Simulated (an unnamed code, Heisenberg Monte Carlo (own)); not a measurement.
# MnAu2: checking a spin model with pencil and paper

Task: from a short table of exchange couplings for MnAu2, derive the molecular field and what follows from it.

Program: the unnamed code. Level of theory: PBEsol; plane-wave spin-polarised DFT, collinear, default PAW files, exchange couplings from one run's states. Results are calculated unless marked as measured.

In doubt: couplings from runs with rigid moments are approximate, which bears on exchange couplings and what follows from them; warnings of the run leave room for a lower electronic state (unnamed code), so energies may not be the lowest and differences between runs may mislead.

### Step 1. Set-up

It takes space group I4/mmm (No. 139, tetragonal). Conventional cell: a = 3.388 Å, b = 3.388 Å, c = 8.755 Å, α = 90.00°, β = 90.00°, γ = 90.00°. Nearest to Mn lie 10 Au at 2.78 to 2.97 Å. Nearest to Au lie 5 Mn at 2.78 to 2.97 Å and 5 Au at 2.81 to 2.86 Å. Farther neighbours are not listed.

### Step 2. What the run gave

Contents of input.yaml:

```yaml
crystal:
  lattice:
    - [-1.6941179184, 1.6941179184, 4.3776572986]
    - [1.6941179184, -1.6941179184, 4.3776572986]
    - [1.6941179184, 1.6941179184, -4.3776572986]
  atoms:
    - { symbol: Mn, position: [0.0, 0.0, 0.0], spin: 3.9 }
    - { symbol: Au, position: [0.66032778, 0.66032778, 0.0] }
    - { symbol: Au, position: [0.33967222, 0.33967222, 0.0] }
magnetization:
  spin_polarized: true
kpoints:
  mp_grid: { grid: [16, 16, 16] }
  band_path:
    path:
      - [0.0, 0.0, 0.0]
      - [0.0, 0.0, 0.5]
      - [0.25, 0.25, 0.25]
      - [0.0, 0.5, 0.0]
      - [0.0, 0.0, 0.0]
      - [0.5, 0.5, -0.5]
      - [0.2874406828, 0.7125593172, -0.2874406828]
    npoints: 11
hamiltonian:
  xc: pbesol
scf:
  occupations: { method: fermi_dirac, width: 0.15 }
  lower_state_search: "off"
output:
  write_bands: true
  eigenstates:
    nscf_kmesh: { grid: [20, 20, 20] }
    top_band: c54
    exchange_couplings: { magnetic: [{ species: Mn }] }
checkpoint:
  read: ground.run
```

Run with:

```console
$ dft run input.yaml --threads 4 --pin off --max-ram 8192MiB --backend cpu --events-out ev --progress --plain --runs-dir out
```

Numbers of over 12 decimals in the logs are rounded to 6 here.

The log of the run:

```text
[...]
k-point 0 ↑: bands = [... 23 lower, 15.2890, 15.7220, 15.7220, 16.1481, 16.5094, 20.3220, 20.5860, 27.2405, ... 4 higher]
  k-point 1 ↑: bands = [... 23 lower, 15.2874, 15.7298, 16.0089, 16.1352, 16.5823, 20.4597, 20.7214, 25.9464, ... 4 higher]
  k-point 2 ↑: bands = [... 23 lower, 15.3190, 15.7508, 16.1033, 16.3288, 16.7015, 20.8699, 21.1142, 24.4155, ... 4 higher]
  k-point 348 ↓: bands = [... 23 lower, 15.9115, 19.0095, 19.7051, 19.7051, 19.8400, 19.9211, 23.3206, 23.3206, ... 4 higher]
[key lines of the parts left out:]
SCF converged after 2 iterations
Magnetization: 4.0332 μB (28.5166 up, 24.4834 down)
Free energy (F): -29883.112278 eV
Fermi energy:    18.174791 eV
```

Elapsed: 8.4 min, on 4 threads of Arm Neoverse N1, shared host; peak memory 2.8 GiB; 33 min of CPU time.

No rotation is typed; constrained moments failed or did not fit here, and the run fell back to rigid ones.

This run about the ferromagnetic state, at rigid moments, gave the couplings below. The convention is E = −Σ J_ij e_i·e_j over ordered pairs of unit vectors, so every pair counts twice and J > 0 favours parallel moments. The Mn atoms that carry the moments see the same couplings, so one of them stands for all; s is +1 for neighbours whose moment is parallel in this state and −1 for opposed ones.

```csv
distance (Å),neighbours z,s,J (meV)
3.39,4,+1,9.6
4.79,4,+1,2.66
4.99,8,+1,4.84
6.78,4,+1,-0.464
6.92,16,+1,0.546
7.58,8,+1,-0.0752
8.42,8,+1,-1.54
8.76,2,+1,-1.62
9.39,8,+1,0.199
9.58,4,+1,0.357
9.68,16,+1,0.112
9.98,8,+1,-0.264
```

Shells beyond 9.98 Å are left out: from this cut on the running sum stays, over the next shells, within 2.5 % of the sum out to 11.1 Å, so closeness to the program's value is partly built in; the exercise shows the formula.

### Step 3. Mean-field temperature

Replace the neighbours of one spin by their thermal mean, ⟨e_j⟩ = s_j m ẑ. Since each pair enters the energy twice, the spin feels E = −h e_z with h = 2 J₀ m and J₀ = Σ z s J. A classical unit vector in this field has m = L(h/k_BT), and the Langevin function starts as L(x) ≈ x/3. A solution with m ≠ 0 first appears where 2 J₀/(3 k_BT) = 1.

| distance (Å) | z × s × J | term (meV) | running J₀ (meV) | 2 J₀/3k_B (K) |
| --- | --- | --- | --- | --- |
| 3.39 | 4 × (+1) × (9.6) | 38.4 | 38.4 | 297 |
| 4.79 | 4 × (+1) × (2.66) | 10.6 | 49.0 | 379 |
| 4.99 | 8 × (+1) × (4.84) | 38.7 | 87.8 | 679 |
| 6.78 | 4 × (+1) × (-0.464) | -1.86 | 85.9 | 665 |
| 6.92 | 16 × (+1) × (0.546) | 8.74 | 94.6 | 732 |
| 7.58 | 8 × (+1) × (-0.0752) | -0.602 | 94.0 | 728 |
| 8.42 | 8 × (+1) × (-1.54) | -12.3 | 81.7 | 632 |
| 8.76 | 2 × (+1) × (-1.62) | -3.24 | 78.5 | 607 |
| 9.39 | 8 × (+1) × (0.199) | 1.59 | 80.1 | 619 |
| 9.58 | 4 × (+1) × (0.357) | 1.43 | 81.5 | 631 |
| 9.68 | 16 × (+1) × (0.112) | 1.79 | 83.3 | 644 |
| 9.98 | 8 × (+1) × (-0.264) | -2.11 | 81.2 | 628 |

With k_B = 0.08617 meV/K: T = 2 × 81.18 / (3 × 0.08617) = 628 K. The program, summing all shells, gives 604 K.

### Step 4. A magnon energy

A small precession e_i ∝ exp(iq·R_i) about the ferromagnet obeys ħω(q) = (2g/μ)[J(0) − J(q)], without damping, with g = 2, μ = 4.035 the moment in Bohr magnetons that a rotation carries, and J(q) = Σ J cos(q·R). At the point X, q = (0.000, 0.000, 0.500) in fractions of the reciprocal vectors:

| distance (Å) | z | Σ cos(q·R) | (z − Σ cos) × J (meV) |
| --- | --- | --- | --- |
| 3.39 | 4 | -4.00 | 76.8 |
| 4.79 | 4 | 4.00 | 0 |
| 4.99 | 8 | 0.00 | 38.7 |
| 6.78 | 4 | 4.00 | 0 |
| 6.92 | 16 | 0.00 | 8.74 |
| 7.58 | 8 | -8.00 | -1.20 |
| 8.42 | 8 | 0.00 | -12.3 |
| 8.76 | 2 | 2.00 | 0 |
| 9.39 | 8 | -8.00 | 3.18 |
| 9.58 | 4 | 4.00 | 0 |
| 9.68 | 16 | 0.00 | 1.79 |
| 9.98 | 8 | 8.00 | 0 |

The sum is 116 meV, so ħω = 4 × 115.7 / 4.035 = 115 meV. The program's branch has 107 meV there, so the listed shells miss it by 7.1 %.

### Step 5. Spin-wave stiffness

For small q, 1 − cos(q·R) ≈ (q·R)²/2, and the mean over directions gives q²R²/6. So ħω = D q² with D = (4/μ) Σ z J R²/6 = 174 meV Å² from the listed shells; the program's fit gives 120 meV Å². The weight R² lets far shells count more here than in J₀, so the short table is less accurate for D.

### Step 6. A check against total energies

The energy of a collinear order is −Σ z s J a spin, with the signs s of that order. Summed by program over every pair out to 11.1 Å, against the free energies of self-consistent runs at a smearing of 0.15 eV (meV a magnetic atom, above «ferro +»; q in fractions of the reciprocal vectors of the smallest cell):

| typed order | from the couplings | self-consistent | largest moment (μB) |
| --- | --- | --- | --- |
| antiferro q=(1/2,1/2,1/2) +− | 69.9 | 74.3 | 3.93 |
| antiferro q=(0,1/2,0) +− | 92.2 | 115 | 3.90 |
| antiferro q=(0,0,1/2) +− | 113 | 142 | 3.90 |

### Step 7. What came out

```yaml
j0_from_the_table: 81.2 meV
mean_field_temperature_by_hand: 628 K
mean_field_temperature_of_the_program: 604 K
magnon_at_x_by_hand_and_by_the_program: 115 and 107 meV
spin_wave_stiffness_by_hand_and_by_the_program: 174 and 120 meV Å²
```

In words: The table gives J₀ = 81.2 meV and a mean-field temperature of 628 K, 4.0 % from the program's value. Summed by distance, the neighbours at 4.99 Å support the order most, with 38.7 meV. The negative terms, 5 of 12, work against the order and lower J₀ by 20.1 meV together. The couplings miss the energies of the other orders by up to 21 %; leaving out the last 1 Å of pairs moves the sums by up to 3.83 meV. Fluctuations lower the estimate: 424 K by Monte Carlo (own code), smoothed heat-capacity peak and 463 K by its susceptibility peak, against 604 K in mean field.

To bear in mind: Couplings at another state differ pair by pair by 25 % of their summed size (both at rigid moments), so a Heisenberg model is only rough here. In sibling runs with other settings (the functional; 2 of 2 at rigid moments) the mean-field temperature, where this order stays the lowest by its couplings, runs from 595 to 611 K. This exercise is set only for crystals whose listed pairs give the program's mean-field value within 4 %, so that agreement is no test of the method. Temperatures are for classical spins of fixed length. Couplings at rigid moments can miss size and sign. The cell is a computed entry of a database, at its computed volume; whether it is the phase that this substance takes at low temperature was not checked, so the results belong to this structure alone. The program's own search for lower states was off in the run that this rests on.

[Logs and program files are shortened in this print: banners, set-up blocks, solver, clock and traceback lines can be left out without a mark of their own.]

[Logs are printed without paths, hosts, clocks, repeated set-up lines and the standing remarks that a program may print on its own settings, such as how far it seeks lower states.]

[Hosts, paths, dates, database ids (printed as entryN), source tags and the programs' standing remarks are cut or masked in the printed files.]

[Where a cell is said to come from a database of computed structures, the database is the Materials Project.]
